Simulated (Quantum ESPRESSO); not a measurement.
**AlP (F-43m): functionals and potentials for phonons**

Wanted: the same phonon run on AlP (F-43m) at several levels.

Calculated with Quantum ESPRESSO 7.5; DFT LDA, scalar-relativistic, plane waves, PseudoDojo norm-conserving pseudopotentials.

The database entry behind the starting cell differs from later determinations by our own check (0.1 to 0.3 % short, probably kX units), so it need not match the best structure at ambient conditions.

## 1. Starting point

Symmetry: F-43m, No. 216, cubic system. The conventional cell has a = 5.451 Å, b = 5.451 Å, c = 5.451 Å, α = 90.00°, β = 90.00°, γ = 90.00°. Nearest to Al lie 4 P at 2.36 Å. Nearest to P lie 4 Al at 2.36 Å. Farther neighbours are not listed.

## 2. A first look

A cheap run with smearing and empty bands tells whether the crystal has a gap, which decides between fixed occupations and smearing later on.

probe.in reads:

```
&CONTROL
  calculation = 'scf'
  prefix      = 'x'
  outdir      = './tmp'
  pseudo_dir  = './pseudo'
  tprnfor     = .true.
  tstress     = .true.
  verbosity   = 'high'
/
&SYSTEM
  ibrav       = 0
  nat         = 2
  ntyp        = 2
  ecutwfc     = 48.0
  occupations = 'smearing'
  smearing    = 'gaussian'
  degauss     = 0.01
/
&ELECTRONS
  conv_thr         = 1.0d-07
  mixing_beta      = 0.7
  electron_maxstep = 100
/
ATOMIC_SPECIES
 Al     26.9815  Al.upf
 P      30.9738  P.upf
CELL_PARAMETERS angstrom
     0.000000000    2.725500000    2.725500000
     2.725500000    0.000000000    2.725500000
     2.725500000    2.725500000    0.000000000
ATOMIC_POSITIONS crystal
 Al     0.000000000   0.000000000   0.000000000
 P      0.250000000   0.250000000   0.250000000
K_POINTS automatic
 6 6 6 0 0 0
```

Command:

```sh
OMP_NUM_THREADS=1 mpirun -n 4 pw.x -nk 4 -in probe.in > probe.out
```

The log of the run:

```text
[banners, grids, parts of the stress and lines that vanish by symmetry left out]
Program PWSCF v.7.5
     Message from routine setup:
     using ibrav=0 with symmetry is DISCOURAGED, use correct ibrav instead
[...]
kinetic-energy cutoff     =      48.0000  Ry
     charge density cutoff     =     192.0000  Ry
     scf convergence threshold =      1.0E-07
[...]
Exchange-correlation= SLA  PW   NOGX NOGC
                           (   1   4   0   0   0   0   0)
[...]
24 Sym. Ops. (no inversion) found
[...]
(     0          1          0      )
                  (     0          0          1      )
[...]
( -0.0000000  1.0000000  0.0000000 )
                  ( -0.0000000  0.0000000  1.0000000 )
[...]
(     1          0         -1      )
                  (     0          0         -1      )
[...]
(  0.0000000  1.0000000 -0.0000000 )
[...]
(     1         -1          0      )
                  (     0         -1          0      )
[...]
(  0.0000000 -0.0000000  1.0000000 )
                  (  0.0000000 -1.0000000  0.0000000 )
[...]
number of k points=    16  Gaussian smearing, width (Ry)=  0.0100
[...]
End of self-consistent calculation
[...]
the Fermi energy is     5.7583 ev
!    total energy              =     -18.72366792 Ry
[...]
convergence has been achieved in   6 iterations
[...]
atom    1 type  1   force =    -0.00000000    0.00000000    0.00000000
     atom    2 type  2   force =     0.00000000   -0.00000000   -0.00000000
[...]
Total force =     0.000000     Total SCF correction =     0.000000
[...]
total   stress  (Ry/bohr**3)                   (kbar)     P=      -11.40
[...]
XML data file, charge density, pseudopotentials, collected wavefunctions

   JOB DONE.
```

Elapsed: 6.8 s, on 4 MPI ranks of Intel Xeon at 2.50GHz (Skylake/Cascade Lake), shared host; 17 s of CPU time.

This step gave:

| Property | Result |
| --- | --- |
| volume per atom | 20.25 Å³ |
| pressure | -1.140 GPa |
| gap on the k-mesh | 1.441 eV |

A gap of 1.4 eV opens on this mesh, so the crystal is taken as an insulator; the start stands at -1.1 GPa.

## 3. Relaxation

The relaxation runs at a cutoff a fifth above that of the response, since stress converges more slowly with the basis than frequencies do. Forces and stress are brought to rest with tight thresholds.

relax.in reads:

```
&CONTROL
  calculation   = 'vc-relax'
  prefix        = 'x'
  outdir        = './tmp'
  pseudo_dir    = './pseudo'
  tprnfor       = .true.
  tstress       = .true.
  forc_conv_thr = 2.0d-05
  etot_conv_thr = 1.0d-07
  nstep         = 40
/
&SYSTEM
  ibrav       = 0
  nat         = 2
  ntyp        = 2
  ecutwfc     = 58
  occupations = 'fixed'
  nbnd        = 6
/
&ELECTRONS
  conv_thr         = 1.0d-11
  mixing_beta      = 0.7
  electron_maxstep = 100
/
&IONS
/
&CELL
  press_conv_thr = 0.2
/
ATOMIC_SPECIES
 Al     26.9815  Al.upf
 P      30.9738  P.upf
CELL_PARAMETERS angstrom
     0.000000000    2.725500000    2.725500000
     2.725500000    0.000000000    2.725500000
     2.725500000    2.725500000    0.000000000
ATOMIC_POSITIONS crystal
 Al     0.000000000   0.000000000   0.000000000
 P      0.250000000   0.250000000   0.250000000
K_POINTS automatic
 8 8 8 0 0 0
```

Command:

```sh
OMP_NUM_THREADS=1 mpirun -n 4 pw.x -nk 4 -in relax.in > relax.out
```

The log of the run:

```text
[banners, grids, parts of the stress and lines that vanish by symmetry left out]
[banner, memory and clock lines left out]
Program PWSCF v.7.5

[...]
kinetic-energy cutoff     =      58.0000  Ry
     charge density cutoff     =     232.0000  Ry
     scf convergence threshold =      1.0E-11
[...]
energy convergence thresh.=      1.0E-07
     force convergence thresh. =      2.0E-05
     press convergence thresh. =      2.0E-01
     Exchange-correlation= SLA  PW   NOGX NOGC
                           (   1   4   0   0   0   0   0)
[...]
24 Sym. Ops. (no inversion) found
[...]
number of k points=    29
[...]
End of self-consistent calculation
[...]
highest occupied, lowest unoccupied level (ev):     4.8851    6.3301
!    total energy              =     -18.72431541 Ry
[...]
convergence has been achieved in  11 iterations
[...]
atom    1 type  1   force =    -0.00000000   -0.00000000    0.00000000
     atom    2 type  2   force =     0.00000000    0.00000000   -0.00000000
     Total force =     0.000000     Total SCF correction =     0.000000
[...]
total   stress  (Ry/bohr**3)                   (kbar)     P=      -11.75
[...]
number of bfgs steps    =   0
[...]
CELL_PARAMETERS (angstrom)
[...]
ATOMIC_POSITIONS (crystal)
Al               0.0000000000        0.0000000000       -0.0000000000
P                0.2500000000        0.2500000000        0.2500000000
[...]
New effective cutoffs (rho, wfc):  231.60   58.23
[...]
End of self-consistent calculation
[...]
highest occupied, lowest unoccupied level (ev):     4.9425    6.3763
!    total energy              =     -18.72441743 Ry
[...]
convergence has been achieved in   5 iterations
[...]
atom    1 type  1   force =     0.00000000    0.00000000    0.00000000
     atom    2 type  2   force =    -0.00000000    0.00000000   -0.00000000
     Total force =     0.000000     Total SCF correction =     0.000000
[...]
total   stress  (Ry/bohr**3)                   (kbar)     P=       -6.60
[...]
number of bfgs steps    =   1
[...]
CELL_PARAMETERS (angstrom)
[...]
ATOMIC_POSITIONS (crystal)
Al               0.0000000000        0.0000000000       -0.0000000000
P                0.2500000000        0.2500000000        0.2500000000
[...]
New effective cutoffs (rho, wfc):  232.78   58.52
[...]
End of self-consistent calculation
[...]
highest occupied, lowest unoccupied level (ev):     5.0162    6.4355
!    total energy              =     -18.72446320 Ry
[...]
convergence has been achieved in   6 iterations
[...]
atom    1 type  1   force =     0.00000000    0.00000000   -0.00000000
     atom    2 type  2   force =    -0.00000000    0.00000000    0.00000000
     Total force =     0.000000     Total SCF correction =     0.000000
[...]
total   stress  (Ry/bohr**3)                   (kbar)     P=        0.14
[...]
number of bfgs steps    =   2
[...]
CELL_PARAMETERS (angstrom)
[...]
ATOMIC_POSITIONS (crystal)
Al              -0.0000000000       -0.0000000000        0.0000000000
P                0.2500000000        0.2500000000        0.2500000000
[...]
New effective cutoffs (rho, wfc):  232.76   58.52
[...]
End of self-consistent calculation
[...]
highest occupied, lowest unoccupied level (ev):     5.0147    6.4343
!    total energy              =     -18.72446322 Ry
[...]
convergence has been achieved in   5 iterations
[...]
atom    1 type  1   force =     0.00000000   -0.00000000   -0.00000000
     atom    2 type  2   force =     0.00000000   -0.00000000   -0.00000000
     Total force =     0.000000     Total SCF correction =     0.000000
[...]
total   stress  (Ry/bohr**3)                   (kbar)     P=       -0.00
[...]
bfgs converged in   4 scf cycles and   3 bfgs steps
[...]
End of BFGS Geometry Optimization
     Final enthalpy           =     -18.7244632225 Ry
     File ./tmp/x.bfgs deleted, as requested
[...]
CELL_PARAMETERS (angstrom)
[...]
ATOMIC_POSITIONS (crystal)
Al              -0.0000000000       -0.0000000000        0.0000000000
P                0.2500000000        0.2500000000        0.2500000000
[...]
Final scf calculation at the relaxed structure.
[...]
kinetic-energy cutoff     =      58.0000  Ry
     charge density cutoff     =     232.0000  Ry
     scf convergence threshold =      1.0E-13
[...]
press convergence thresh. =      2.0E-01
     Exchange-correlation= SLA  PW   NOGX NOGC
                           (   1   4   0   0   0   0   0)
[...]
24 Sym. Ops. (no inversion) found
[...]
number of k points=    29
[...]
c_bands:  1 eigenvalues not converged
[...]
End of self-consistent calculation
[...]
highest occupied, lowest unoccupied level (ev):     5.0147    6.4343
!    total energy              =     -18.72446274 Ry
[...]
convergence has been achieved in  12 iterations
[...]
atom    1 type  1   force =     0.00000000    0.00000000    0.00000000
     atom    2 type  2   force =     0.00000000   -0.00000000    0.00000000
     Total force =     0.000000     Total SCF correction =     0.000000
[...]
total   stress  (Ry/bohr**3)                   (kbar)     P=       -0.00
[...]
XML data file, charge density, pseudopotentials, collected wavefunctions
```

Run time: 34 s. Hardware: 4 MPI ranks.

The steps of the relaxation:

| step | energy less that of the first step (eV) | largest force (eV/Å) | pressure (GPa) | volume (Å³) |
| --- | --- | --- | --- | --- |
| 1 | 0.0000 | 0.0000 | -1.18 | 40.49 |
| 2 | -0.0014 | 0.0000 | -0.66 | 40.25 |
| 3 | -0.0020 | 0.0000 | 0.01 | 39.94 |
| 4 | -0.0020 | 0.0000 | 0.00 | 39.95 |
| 5 | -0.0020 | 0.0000 | 0.00 | 39.95 |

| conventional cell, symmetrised | before | after | change |
| --- | --- | --- | --- |
| a (Å) | 5.451 | 5.427 | -0.4 % |
| b (Å) | 5.451 | 5.427 | -0.4 % |
| c (Å) | 5.451 | 5.427 | -0.4 % |
| volume (Å³/atom) | 20.25 | 19.97 | -1.3 % |

Final coordinates:

```xyz
2
Lattice="0.0000 2.7133 2.7133 2.7133 0.0000 2.7133 2.7133 2.7133 0.0000" Properties=species:S:1:pos:R:3 pbc="T T T"
Al    0.0000    0.0000    0.0000
P     1.3566    1.3566    1.3566
```

The last row of the table of steps is pw.x's closing run on a basis chosen anew for the final cell, so its energy can jump.

This step gave:

```yaml
volume_per_atom: 19.97 Å³
pressure: 0 GPa
gap_on_the_k_mesh: 1.420 eV
```

The volume changes by -1.3 % from the cell with which this run began.

## 4. Self-consistent run for the response

The response is built on this ground state, so it is converged far tighter than an energy would need. With a gap, occupations are fixed, which also allows the response to an electric field.

scf.in reads:

```
&CONTROL
  calculation = 'scf'
  prefix      = 'x'
  outdir      = './tmp'
  pseudo_dir  = './pseudo'
  tprnfor     = .true.
  tstress     = .true.
/
&SYSTEM
  ibrav       = 0
  nat         = 2
  ntyp        = 2
  ecutwfc     = 48.0
  occupations = 'fixed'
  nbnd        = 6
/
&ELECTRONS
  conv_thr         = 1.0d-12
  mixing_beta      = 0.7
  electron_maxstep = 100
/
ATOMIC_SPECIES
 Al     26.9815  Al.upf
 P      30.9738  P.upf
CELL_PARAMETERS angstrom
     0.000000000    2.713277529    2.713277529
     2.713277529    0.000000000    2.713277529
     2.713277529    2.713277529    0.000000000
ATOMIC_POSITIONS crystal
 Al     0.000000000   0.000000000   0.000000000
 P      0.250000000   0.250000000   0.250000000
K_POINTS automatic
 8 8 8 0 0 0
```

Command:

```sh
OMP_NUM_THREADS=1 mpirun -n 4 pw.x -nk 4 -in scf.in > scf.out
```

The log of the run:

```text
[banners, grids, parts of the stress and lines that vanish by symmetry left out]
[banner, memory and clock lines left out]
Program PWSCF v.7.5

[...]
kinetic-energy cutoff     =      48.0000  Ry
     charge density cutoff     =     192.0000  Ry
     scf convergence threshold =      1.0E-12
[...]
Exchange-correlation= SLA  PW   NOGX NOGC
                           (   1   4   0   0   0   0   0)
[...]
24 Sym. Ops. (no inversion) found
[...]
number of k points=    29
[...]
End of self-consistent calculation
[...]
highest occupied, lowest unoccupied level (ev):     5.0148    6.4344
!    total energy              =     -18.72444046 Ry
[...]
convergence has been achieved in  12 iterations
[...]
atom    1 type  1   force =    -0.00000000   -0.00000000    0.00000000
     atom    2 type  2   force =     0.00000000    0.00000000    0.00000000
     Total force =     0.000000     Total SCF correction =     0.000000
[...]
total   stress  (Ry/bohr**3)                   (kbar)     P=       -0.02
[...]
XML data file, charge density, pseudopotentials, collected wavefunctions
```

It took 5.9 s on 4 MPI ranks; 18 s of CPU time.

Numbers from this step:

```
pressure : -0.002 GPa
```

The cell stands at -0.002 GPa, close enough for phonons.

(Part 1 of 4 ends here.)

[Host names and launcher messages were left out of these logs when they were recorded.]

[Logs are printed without paths, hosts, clocks, repeated set-up lines and the standing remarks that a program may print on its own settings, such as how far it seeks lower states.]

[Hosts, paths, dates, database ids (printed as entryN), source tags and the programs' standing remarks are cut or masked in the printed files.]
